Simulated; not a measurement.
# FeCuSO: optical spectrum from first principles

What colour and refractive index does FeCuSO have at this level of theory?

Calculated with an electronic-structure code; DFT, PBE, plane-wave PAW, default files, scalar-relativistic, independent-particle optical response without local fields.

## (1) Set-up

It takes space group P4/nmm (No. 129, tetragonal). The conventional cell has a = 3.822 Å, b = 3.822 Å, c = 8.645 Å, α = 90.00°, β = 90.00°, γ = 90.00°. Nearest to Cu lie 4 S at 2.34 Å. Nearest to Fe lie 4 O at 2.02 Å. Nearest to S lie 4 Cu at 2.34 Å. Nearest to O lie 4 Fe at 2.02 Å. Farther neighbours and most contacts between anions are not listed.

## (2) Spectrum

The spectrum is a sum over vertical transitions between filled and empty bands at the fixed density, so many empty bands are needed.

Contents of input.yaml:

```yaml
crystal:
  lattice:
    - [3.8219, 0.0, 0.0]
    - [0.0, 3.8219, 0.0]
    - [0.0, 0.0, 8.645]
  atoms:
    - { symbol: Cu, position: [0.5, 0.5, 0.5], spin: 0.6 }
    - { symbol: Cu, position: [0.0, 0.0, 0.5], spin: 0.6 }
    - { symbol: Fe, position: [0.0, 0.0, 0.0], spin: 3.0 }
    - { symbol: Fe, position: [0.5, 0.5, 0.0], spin: 3.0 }
    - { symbol: S, position: [0.0, 0.5, 0.6558] }
    - { symbol: S, position: [0.5, 0.0, 0.3442] }
    - { symbol: O, position: [0.0, 0.5, 0.0744] }
    - { symbol: O, position: [0.5, 0.0, 0.9256] }
magnetization:
  spin_polarized: true
kpoints:
  mp_grid: { grid: [6, 6, 3] }
scf:
  occupations: { method: fermi_dirac, width: 0.05 }
hamiltonian:
  xc: pbe
  pseudopotentials: { kind: paw }
output:
  optics:
    e_range: [0, 14]
    de: 0.05
    sigma: 0.15
    nscf_kmesh: { grid: [6, 6, 4] }
    bands: { spectra_wanted_up_to: 14 }
```

The run is started by

```
> dft run input.yaml --threads 4 --pin off --max-ram 8192MiB --backend cpu --events-out ev --progress --plain --runs-dir out
```

Numbers of over 12 decimals in the logs are rounded to 6 here.

Log:

```text
Engine: dft, x86_64-unknown-linux-gnu
Pseudopotentials: kind: paw
Pseudopotential: Cu, paw, valence charge 19, recommended cutoff 420 eV (normal), Cu.paw
Pseudopotential: Fe, paw, valence charge 16, recommended cutoff 420 eV (normal), Fe.paw
Pseudopotential: S, paw, valence charge 6, recommended cutoff 420 eV (normal), S.paw
Pseudopotential: O, paw, valence charge 6, recommended cutoff 420 eV (normal), O.paw
Functional definition: PBE
  parameter kappa = 0.804
  parameter beta = 0.066725
  exchange = pbe_x(kappa = kappa, mu = beta*pi^2/3)
  correlation = pbe_c(beta = beta)
Crystal: 8 atoms, lattice volume = 126.277 Å³
Basis set: ecut = 420 eV, 2445 PW (Γ)
Bands: 61, of which v1, the nominal top of the filled ones, is band 47 counted from 1 (46 counted from 0)
Symmetry: 16 space group operations
Space group: P4/nmm (ITA 129), of the structure as read, at distance tolerance 5.0e-5 Å
Magnetic group: BNS 129.411 (UNI 1071), of the structure as read, at distance tolerance 5.0e-5 Å
k-points: 20 of 108
Non-local potential: Cu, projectors of the file, l = 0: 3, l = 1: 2, l = 2: 3, l = 3: 1
Non-local potential: Fe, projectors of the file, l = 0: 3, l = 1: 2, l = 2: 3, l = 3: 1
Non-local potential: S, projectors of the file, l = 0: 2, l = 1: 2, l = 2: 2
Non-local potential: O, projectors of the file, l = 0: 2, l = 1: 2, l = 2: 1
PAW form: soft (Blöchl's): semilocal exchange-correlation on the pseudo side does not see the compensation charge
PAW one-centre angular grid: Cu, 590 points (default); XC on 64 Gauss nodes
PAW one-centre angular grid: Fe, 590 points (default); XC on 64 Gauss nodes
PAW one-centre angular grid: S, 110 points (default); XC on 64 Gauss nodes
PAW one-centre angular grid: O, 110 points (default); XC on 64 Gauss nodes
Starting moments: Σ|m| = 7.2 μB on 4 of 8 sites
Initial wavefunctions: pseudopotential atomic-orbital guess
Functional: x = pbe(κ = 0.804, μ = 0.219515), c = pbe(β = 0.066725)
SCF iter   1: F=—  HF=-25149.668317 eV  |F-HF|=—  |Δ(HF+E_count)|=         —  Δρ=5.60e-2 (↑5.60e-2 ↓5.14e-2)  dr2=2.67e1  dr2_m=7.44e-1  M=6.496 μB ∫|m|=6.573 μB  β_m=0.30  ethr=3.10e-3  ⟨swp⟩=5.8  Hψ=9219  notcnv=0  defer=5
Mixer restart at iter 1: flushing history
preconditioner: auto → Kerker (q_TF=auto, 2.597 Å⁻¹)  [metal: Δε(μ)=0.013 eV  Ē_g=8.961 eV  σ=0.050 eV  W_gap=0.07  n_scr=38 (ndim 8)  ℏωp=26.0 eV  f_vac=0.054  D(μ)=6.82/eV (n_scr^D=56)]
spin=Collinear: Kerker preconditioning applied to the charge; magnetization (m = ρ↑ − ρ↓) channel mixes plain (no charge-response kernel on spin).
SCF iter   2: F=—  HF=-25149.009888 eV  |F-HF|=—  |Δ(HF+E_count)|=   6.58e-1  Δρ=6.75e-2 (↑6.75e-2 ↓6.05e-2)  dr2=3.51e0  dr2_m=4.01e0  M=8.848 μB ∫|m|=8.850 μB  β_m=0.35  ethr=3.10e-3  ⟨swp⟩=2.2  Hψ=4455  notcnv=0  defer=195
SCF iter   3: F=—  HF=-25148.903024 eV  |F-HF|=—  |Δ(HF+E_count)|=   1.07e-1  Δρ=4.28e-2 (↑3.79e-2 ↓4.28e-2)  dr2=4.21e0  dr2_m=1.73e0  M=8.830 μB ∫|m|=8.833 μB  β_m=0.55  ethr=3.10e-3  ⟨swp⟩=2.0  Hψ=3799  notcnv=0  defer=197
SCF iter   4: F=—  HF=-25148.823213 eV  |F-HF|=—  |Δ(HF+E_count)|=   7.98e-2  Δρ=3.38e-2 (↑2.79e-2 ↓3.38e-2)  dr2=3.03e0  dr2_m=3.37e-2  M=8.552 μB ∫|m|=8.559 μB  β_m=0.49  ethr=3.10e-3  ⟨swp⟩=2.1  Hψ=3607  notcnv=0  defer=197
SCF iter   5: F=—  HF=-25148.641132 eV  |F-HF|=—  |Δ(HF+E_count)|=   1.82e-1  Δρ=1.13e-2 (↑1.05e-2 ↓1.13e-2)  dr2=5.88e-1  dr2_m=9.82e-2  M=8.813 μB ∫|m|=8.824 μB  β_m=0.72  ethr=3.10e-3  ⟨swp⟩=2.1  Hψ=3933  notcnv=0  defer=178
SCF iter   6: F=—  HF=-25148.633933 eV  |F-HF|=—  |Δ(HF+E_count)|=   7.20e-3  Δρ=7.05e-3 (↑6.34e-3 ↓7.05e-3)  dr2=2.86e-1  dr2_m=1.26e-2  M=8.794 μB ∫|m|=8.808 μB  β_m=0.61  ethr=6.26e-4  ⟨swp⟩=2.0  Hψ=2957  notcnv=0  defer=178
SCF iter   7: F=—  HF=-25148.603341 eV  |F-HF|=—  |Δ(HF+E_count)|=         —  Δρ=3.62e-3 (↑3.62e-3 ↓2.70e-3)  dr2=1.06e-2  dr2_m=8.06e-3  M=8.718 μB ∫|m|=8.735 μB  β_m=0.61  ethr=3.05e-4  ⟨swp⟩=2.0  Hψ=3478  notcnv=0  defer=178
Mixer restart at iter 7: flushing history
SCF iter   8: F=—  HF=-25148.606491 eV  |F-HF|=—  |Δ(HF+E_count)|=   3.15e-3  Δρ=1.54e-3 (↑1.54e-3 ↓1.41e-3)  dr2=9.49e-3  dr2_m=8.88e-4  M=8.730 μB ∫|m|=8.746 μB  β_m=0.68  ethr=1.13e-5  ⟨swp⟩=2.1  Hψ=4359  notcnv=0  defer=177
[...]
SCF iter  16: F=—  HF=-25148.608479 eV  |F-HF|=—  |Δ(HF+E_count)|=   7.42e-8  Δρ=6.96e-6 (↑6.01e-6 ↓6.96e-6)  dr2=1.53e-7  dr2_m=1.46e-9  M=8.711 μB ∫|m|=8.726 μB  β_m=0.94  ethr=2.44e-9  ⟨swp⟩=2.0  Hψ=3318  notcnv=0  defer=180
SCF iter  17: F=—  HF=-25148.608479 eV  |F-HF|=—  |Δ(HF+E_count)|=   1.08e-7  Δρ=6.66e-6 (↑4.16e-6 ↓6.66e-6)  dr2=1.49e-7  dr2_m=6.41e-9  M=8.711 μB ∫|m|=8.726 μB  β_m=0.97  ethr=1.63e-10  ⟨swp⟩=2.0  Hψ=3676  notcnv=0  defer=180
SCF iter  18: F=—  HF=-25148.608479 eV  |F-HF|=—  |Δ(HF+E_count)|=  6.98e-10  Δρ=1.61e-6 (↑6.40e-7 ↓1.61e-6)  dr2=6.19e-9  dr2_m=4.70e-10  M=8.711 μB ∫|m|=8.726 μB  β_m=0.98  ethr=1.59e-10  ⟨swp⟩=1.0  Hψ=2440  notcnv=0  defer=180
SCF iter  19: F=—  HF=-25148.608479 eV  |F-HF|=—  |Δ(HF+E_count)|=   2.23e-9  Δρ=1.89e-6 (↑1.64e-6 ↓1.89e-6)  dr2=1.62e-8  dr2_m=2.38e-10  M=8.711 μB ∫|m|=8.726 μB  β_m=0.98  ethr=6.59e-12  ⟨swp⟩=2.0  Hψ=3684  notcnv=0  defer=180
SCF iter  20: F=—  HF=-25148.608479 eV  |F-HF|=—  |Δ(HF+E_count)|=  8.44e-10  Δρ=4.17e-7 (↑2.79e-7 ↓4.17e-7)  dr2=1.04e-9  dr2_m=8.79e-12  M=8.711 μB ∫|m|=8.726 μB  β_m=0.86  ethr=6.59e-12  ⟨swp⟩=2.0  Hψ=3216  notcnv=0  defer=180
SCF iter  21: F=—  HF=-25148.608479 eV  |F-HF|=—  |Δ(HF+E_count)|=  7.28e-12  Δρ=1.51e-7 (↑9.18e-8 ↓1.51e-7)  dr2=1.27e-10  dr2_m=1.90e-12  M=8.711 μB ∫|m|=8.726 μB  β_m=0.93  ethr=1.10e-12  ⟨swp⟩=1.0  Hψ=2440  notcnv=0  defer=180
SCF iter  22: F=—  HF=-25148.608479 eV  |F-HF|=—  |Δ(HF+E_count)|=  2.18e-11  Δρ=2.26e-7 (↑9.64e-8 ↓2.26e-7)  dr2=1.98e-10  dr2_m=7.94e-12  M=8.711 μB ∫|m|=8.726 μB  β_m=0.74  ethr=1.00e-12  ⟨swp⟩=1.0  Hψ=2440  notcnv=0  defer=180
SCF iter  23: F=—  HF=-25148.608479 eV  |F-HF|=—  |Δ(HF+E_count)|=  7.28e-12  Δρ=1.52e-7 (↑1.02e-7 ↓1.52e-7)  dr2=1.10e-10  dr2_m=3.10e-12  M=8.711 μB ∫|m|=8.726 μB  β_m=0.55  ethr=1.00e-12  ⟨swp⟩=1.0  Hψ=2440  notcnv=0  defer=180
SCF iter  24: F=—  HF=-25148.608479 eV  |F-HF|=—  |Δ(HF+E_count)|=  7.28e-12  Δρ=1.70e-8 (↑1.53e-8 ↓1.70e-8)  dr2=3.06e-12  dr2_m=2.20e-14  M=8.711 μB ∫|m|=8.726 μB  β_m=0.60  ethr=1.00e-12  ⟨swp⟩=1.0  Hψ=2440  notcnv=0  defer=180
SCF iter  25: F=-25148.608479 eV  HF=-25148.608479 eV  |F-HF|=0.00e0  |Δ(HF+E_count)|=  7.28e-12  Δρ=2.43e-8 (↑1.00e-8 ↓2.43e-8)  dr2=1.76e-12  dr2_m=1.48e-13  M=8.711 μB ∫|m|=8.726 μB  ethr=1.00e-12  ⟨swp⟩=7.8  Hψ=7452  notcnv=0
SCF 1 converged in 25 iterations: F = -25148.608479 eV  dr2 = 1.76e-12
  greatest PAW one-centre occupation: 1.004 electrons in one spin orbital (limit 2), on the Fe atom at site 3 (counted from 0), in its partial waves of l = 1
NSCF: frozen V_eff on 30 k-points
output.optics: what the bands over the 96 summed would add to eps1, eps2 and the energy-loss function is held between a lower and an upper bound (8 Lanczos steps). eps1, eps2 and their loss function (loss_summed_bands) are given on every row as the summed bands alone make them. Along an axis, on a row where the two bounds hold the loss function to about 1 % of the greater of itself and 0.5 % of |1/eps|, its cell (loss_completed) is given, with the completed eps1 and eps2 that it is formed of (a cell that is left empty reads nan in the table and null in the record). The two bounds hold it so along every axis on all 280 rows up to 14.000 eV. [rest of the remark cut]
SCF converged after 25 iterations
Magnetization: 8.7110 μB (51.3555 up, 42.6445 down)
Absolute magnetization: 8.7255 μB (∫|ρ↑−ρ↓|, with the PAW one-centre terms)
Spin contamination: 0.1135 ħ² per cell (⟨S²⟩ above its minimum at these occupations)
Per-site moments (μB) at R_I (Å): [(0.069200, 0.964390), (0.069200, 0.964390), (3.403592, 0.831719), (3.403592, 0.831719), (0.080070, 0.964390), (0.080070, 0.964390), (0.380104, 0.831719), (0.380104, 0.831719)]
Free energy (F): -25148.608479 eV
Harris-Foulkes:  -25148.608479 eV  (|F-HF|=0.00e0)
Internal energy: -25148.561916 eV  (E = F + TS)
E sigma→0 (E₀):  -25148.585197 eV
Entropy (-TS):   -0.046563 eV (-5.820 meV/atom)
Fermi energy:    8.408810 eV
--- Per-component energies (eV) ---
  E_band       = -1791.514659
  E_kinetic    = 1834.747135
  E_local      = -19272.957104  (includes V_loc(G=0)·N_el)
  E_nonlocal   = 1395.932158
  E_hartree    = 8364.749994
  E_xc         = -745.312616
  E_vxc        = -882.690890  (∫ρ·V_xc dr)
  E_paw        = -7584.703706  (= ΣΔE_a)
  E_vpaw       = -1596.053098  (= ΣTr[D̂ρ^β])
  E_aug_tail   = 0.007062  (compensation charges beyond the density's cutoff)
  E_ewald      = -9141.024839
  E_smearing   = -0.046563  (= −TS)
  E_closure    = 0.000000  (closes the sum)
  Σ components = -25148.608479   (vs F -25148.608479, Δ=0.00e0)
--- Band table (eV; the first three rows and the last of 40) ---
  k-point 0 ↑: bands = [... 43 lower, 6.9418, 6.9418, 6.9532, 7.0411, 7.0411, 7.5712, 8.4027, 8.9717, ... 10 higher]
  k-point 1 ↑: bands = [... 43 lower, 6.9416, 6.9416, 6.9532, 7.0360, 7.0360, 7.6404, 8.1722, 8.9797, ... 10 higher]
  k-point 2 ↑: bands = [... 43 lower, 6.6034, 6.6679, 6.9665, 7.0090, 7.4636, 7.7743, 8.3207, 8.4283, ... 10 higher]
  k-point 19 ↓: bands = [... 43 lower, 8.4520, 8.6922, 8.6922, 9.1293, 9.1293, 9.4773, 9.4773, 10.5123, ... 10 higher]
```

The job ended after 7.4 min (4 threads of Intel Xeon at 2.50GHz (Skylake/Cascade Lake), shared host; peak memory 2.9 GiB; 19 min of CPU time).

The column dr2 measures how far the density is from self-consistency, as an energy; F and HF (Harris–Foulkes) agree once it is small.

This step gave:

* magnetization: 8.711 μB
* absolute magnetization: 8.726 μB
* site moments: 0.06920, 0.06920, 3.404, 3.404, 0.08007, 0.08007, 0.3801, 0.3801 μB
* main peak of the optical conductivity above 1 eV, first axis: 8.423 eV
* Drude plasma energy, first axis: 3.051 eV
* bands summed: 96
* spectra valid up to: 23.25 eV
* program's estimate of the k-sum error in Im epsilon: 0.27 %
* electrons in the f-sum: 34.49

The Im ε has structure finer than the step of the table below, so its rows give means over 0.5 eV, whole bins alone (the curve runs from 0.3 to 14 eV). Peaks (eV: height): E ∥ x or y 2.30: 5.88, 6.10: 7.81, 8.40: 6.28; E ∥ z 3.90: 7.40, 5.80: 4.31, 8.50: 5.79.

Table of Im ε by photon energy; means over each step:

| photon energy (eV) | E ∥ x or y | E ∥ z |
| --- | --- | --- |
| 1.0 | 10.0 | 13.6 |
| 1.5 | 2.69 | 3.21 |
| 2.0 | 3.87 | 1.79 |
| 2.5 | 4.39 | 1.63 |
| 3.0 | 1.91 | 1.70 |
| 3.5 | 2.73 | 3.29 |
| 4.0 | 2.93 | 5.79 |
| 4.5 | 3.22 | 3.33 |
| 5.0 | 4.19 | 3.12 |
| 5.5 | 6.19 | 3.66 |
| 6.0 | 7.50 | 3.95 |
| 6.5 | 6.08 | 3.63 |
| 7.0 | 4.25 | 3.53 |
| 7.5 | 4.99 | 4.71 |
| 8.0 | 5.79 | 5.45 |
| 8.5 | 5.88 | 5.64 |
| 9.0 | 4.20 | 4.88 |
| 9.5 | 2.91 | 3.56 |
| 10.0 | 2.35 | 2.95 |
| 10.5 | 2.34 | 2.75 |
| 11.0 | 2.11 | 2.31 |
| 11.5 | 2.10 | 2.00 |
| 12.0 | 1.89 | 1.47 |
| 12.5 | 1.57 | 1.26 |
| 13.0 | 1.47 | 1.18 |
| 13.5 | 1.46 | 1.15 |

Table of Re ε by photon energy:

| photon energy (eV) | E ∥ x or y | E ∥ z |
| --- | --- | --- |
| 0.5 | -38.6 | 0.397 |
| 1.0 | -16.5 | -8.25 |
| 1.5 | -3.41 | -1.36 |
| 2.0 | 2.93 | 1.79 |
| 2.5 | 0.283 | 3.68 |
| 3.0 | 2.66 | 4.71 |
| 3.5 | 4.25 | 6.61 |
| 4.0 | 4.33 | 2.16 |
| 4.5 | 4.76 | 3.02 |
| 5.0 | 5.45 | 3.27 |
| 5.5 | 5.24 | 3.94 |
| 6.0 | 3.26 | 2.66 |
| 6.5 | 0.497 | 2.61 |
| 7.0 | 1.35 | 3.37 |
| 7.5 | 1.86 | 3.49 |
| 8.0 | 1.22 | 2.03 |
| 8.5 | -0.710 | 1.03 |
| 9.0 | -1.47 | -0.254 |
| 9.5 | -1.42 | -0.806 |
| 10.0 | -0.593 | -0.420 |
| 10.5 | -0.516 | -0.597 |
| 11.0 | -0.393 | -0.532 |
| 11.5 | -0.263 | -0.631 |
| 12.0 | -0.403 | -0.487 |
| 12.5 | -0.291 | -0.159 |
| 13.0 | -0.0869 | 0.0181 |
| 13.5 | 0.00124 | 0.252 |
| 14.0 | -0.00607 | 0.322 |

Values under 1 per cm are given as 1. Table of absorption coefficient by photon energy:

| photon energy (eV) | E ∥ x or y (1/cm) | E ∥ z (1/cm) |
| --- | --- | --- |
| 0.500 | 3.6e5 | 2.1e5 |
| 1.000 | 4.2e5 | 3.5e5 |
| 1.500 | 3.0e5 | 2.3e5 |
| 2.000 | 2.0e5 | 1.2e5 |
| 2.500 | 3.7e5 | 1.1e5 |
| 3.000 | 1.6e5 | 1.1e5 |
| 3.500 | 2.4e5 | 2.0e5 |
| 4.000 | 2.7e5 | 6.3e5 |
| 4.500 | 3.2e5 | 3.9e5 |
| 5.000 | 4.3e5 | 3.9e5 |
| 5.500 | 6.8e5 | 4.7e5 |
| 6.000 | 9.7e5 | 6.2e5 |
| 6.500 | 1.1e6 | 6.6e5 |
| 7.000 | 8.7e5 | 6.1e5 |
| 7.500 | 1.0e6 | 8.3e5 |
| 8.000 | 1.3e6 | 1.1e6 |
| 8.500 | 1.6e6 | 1.3e6 |
| 9.000 | 1.6e6 | 1.4e6 |
| 9.500 | 1.5e6 | 1.4e6 |
| 10.000 | 1.2e6 | 1.3e6 |
| 10.500 | 1.3e6 | 1.4e6 |
| 11.000 | 1.3e6 | 1.3e6 |
| 11.500 | 1.3e6 | 1.4e6 |
| 12.000 | 1.3e6 | 1.2e6 |
| 12.500 | 1.2e6 | 1.1e6 |
| 13.000 | 1.2e6 | 1.0e6 |
| 13.500 | 1.2e6 | 9.3e5 |
| 14.000 | 1.2e6 | 1.0e6 |

Refractive index n and extinction k against photon energy:

| photon energy (eV) | n, E ∥ x or y | k, E ∥ x or y | n, E ∥ z | k, E ∥ z |
| --- | --- | --- | --- | --- |
| 1 | 0.983 | 4.18 | 1.88 | 3.44 |
| 2 | 1.98 | 0.992 | 1.47 | 0.613 |
| 3 | 1.71 | 0.528 | 2.20 | 0.365 |
| 4 | 2.18 | 0.661 | 2.13 | 1.54 |
| 5 | 2.48 | 0.843 | 1.97 | 0.778 |
| 6 | 2.41 | 1.59 | 1.93 | 1.03 |
| 7 | 1.69 | 1.22 | 2.03 | 0.865 |
| 8 | 1.91 | 1.56 | 1.99 | 1.39 |
| 9 | 1.21 | 1.71 | 1.50 | 1.58 |
| 10 | 0.943 | 1.22 | 1.11 | 1.29 |
| 11 | 0.942 | 1.13 | 0.952 | 1.20 |
| 12 | 0.874 | 1.08 | 0.717 | 1.00 |
| 13 | 0.825 | 0.876 | 0.769 | 0.757 |
| 14 | 0.875 | 0.878 | 0.913 | 0.715 |

The reflectivity at normal incidence by photon energy; read off at these points:

| photon energy (eV) | E ∥ x or y (%) | E ∥ z (%) |
| --- | --- | --- |
| 0.500 | 80.2 | 62.4 |
| 0.750 | 82.0 | 61.7 |
| 1.000 | 81.7 | 62.5 |
| 1.250 | 74.3 | 59.4 |
| 1.500 | 61.7 | 37.2 |
| 1.750 | 13.5 | 15.2 |
| 2.000 | 19.7 | 9.23 |
| 2.250 | 26.8 | 9.50 |
| 2.400 | 29.5 | 11.5 |
| 2.500 | 28.0 | 12.4 |
| 2.750 | 14.0 | 13.6 |
| 3.000 | 10.3 | 15.2 |
| 3.250 | 13.6 | 18.2 |
| 3.500 | 17.4 | 22.0 |
| 3.750 | 16.9 | 27.7 |
| 3.950 | 17.2 | 30.8 |
| 4.000 | 17.4 | 30.0 |
| 4.250 | 18.5 | 18.1 |
| 4.500 | 19.0 | 17.1 |
| 4.750 | 20.9 | 17.1 |
| 5.000 | 22.6 | 16.4 |
| 5.250 | 25.0 | 17.0 |
| 5.500 | 27.9 | 19.2 |
| 5.750 | 29.7 | 21.1 |
| 6.000 | 31.9 | 19.9 |
| 6.200 | 33.7 | 18.3 |
| 6.250 | 33.6 | 18.4 |
| 6.500 | 32.6 | 19.2 |
| 6.750 | 28.1 | 16.7 |
| 7.000 | 22.5 | 18.2 |
| 7.250 | 22.7 | 20.1 |
| 7.500 | 25.5 | 22.7 |
| 7.750 | 26.1 | 25.3 |
| 8.000 | 29.9 | 26.8 |
| 8.250 | 31.8 | 26.8 |
| 8.500 | 36.9 | 29.8 |
| 8.750 | 39.2 | 32.4 |
| 9.000 | 38.1 | 31.4 |
| 9.250 | 39.3 | 35.2 |
| 9.300 | 39.3 | 35.4 |
| 9.500 | 38.0 | 32.0 |
| 9.750 | 34.0 | 30.4 |
| 10.000 | 28.3 | 27.3 |
| 10.250 | 26.4 | 27.7 |
| 10.500 | 27.3 | 28.9 |
| 10.750 | 25.9 | 28.9 |
| 11.000 | 25.4 | 27.4 |
| 11.250 | 22.9 | 27.7 |
| 11.500 | 23.7 | 28.8 |
| 11.750 | 25.0 | 29.9 |
| 12.000 | 25.3 | 27.4 |
| 12.250 | 25.4 | 23.8 |
| 12.500 | 23.3 | 20.7 |
| 12.750 | 21.2 | 18.3 |
| 13.000 | 19.5 | 16.9 |
| 13.250 | 18.3 | 14.5 |
| 13.500 | 18.0 | 12.5 |
| 13.750 | 17.0 | 11.9 |
| 14.000 | 18.4 | 12.4 |

From ε follow the optical constants at some laser and lamp lines:

| wavelength (nm) | n xy | k xy | R (%) xy | 1/α xy | n z | k z | R (%) z | 1/α z |
| --- | --- | --- | --- | --- | --- | --- | --- | --- |
| 1550 | 1.65 | 5.431 | 82.0 | 23 nm | 2.82 | 3.869 | 61.8 | 32 nm |
| 633 | 1.91 | 0.933 | 18.2 | 54 nm | 1.44 | 0.654 | 9.7 | 77 nm |
| 532 | 1.96 | 1.495 | 28.7 | 28 nm | 1.85 | 0.405 | 10.6 | 105 nm |
| 450 | 1.37 | 0.856 | 13.7 | 42 nm | 2.06 | 0.414 | 13.6 | 87 nm |
| 405 | 1.79 | 0.508 | 11.0 | 63 nm | 2.25 | 0.365 | 15.9 | 88 nm |
| 308 | 2.19 | 0.663 | 17.5 | 37 nm | 2.03 | 1.503 | 29.0 | 16 nm |
| 248 | 2.48 | 0.842 | 22.6 | 23 nm | 1.97 | 0.778 | 16.4 | 25 nm |

A polished face would reflect 20 % of daylight and look green (CIE x = 0.307, y = 0.377 under D65).

## (3) Summary of results

* main peak of the optical conductivity above 1 eV, first axis: 8.42 eV
* Drude plasma energy, first axis: 3.05 eV

What this shows: At this level (PBE, independent particles) FeCuSO is a metal with a Drude plasma energy of 3.1 eV along x, 3.1 eV along y and 1.3 eV along z; it reflects 27 % at 550 nm for E ∥ x. Along x the bare Drude plasma energy is 3.1 eV; Re ε first rises through zero at 1.70 eV, far lower, because interband transitions screen the carriers. A polished face would reflect 20 % of daylight and look green (CIE x = 0.307, y = 0.377 under D65). In the base run ε includes the program's bounded estimate of what the bands above those summed add. The carriers' part of the response depends strongly on the k-mesh. The magnetic state comes from one start and need not be the lowest. The Fermi-Dirac width of 0.05 eV acts as an electron temperature of 580 K in the carriers' term.

[Logs are printed without paths, hosts, clocks, repeated set-up lines and the standing remarks that a program may print on its own settings, such as how far it seeks lower states.]

[Hosts, paths, dates, database ids (printed as entryN), source tags and the programs' standing remarks are cut or masked in the printed files.]
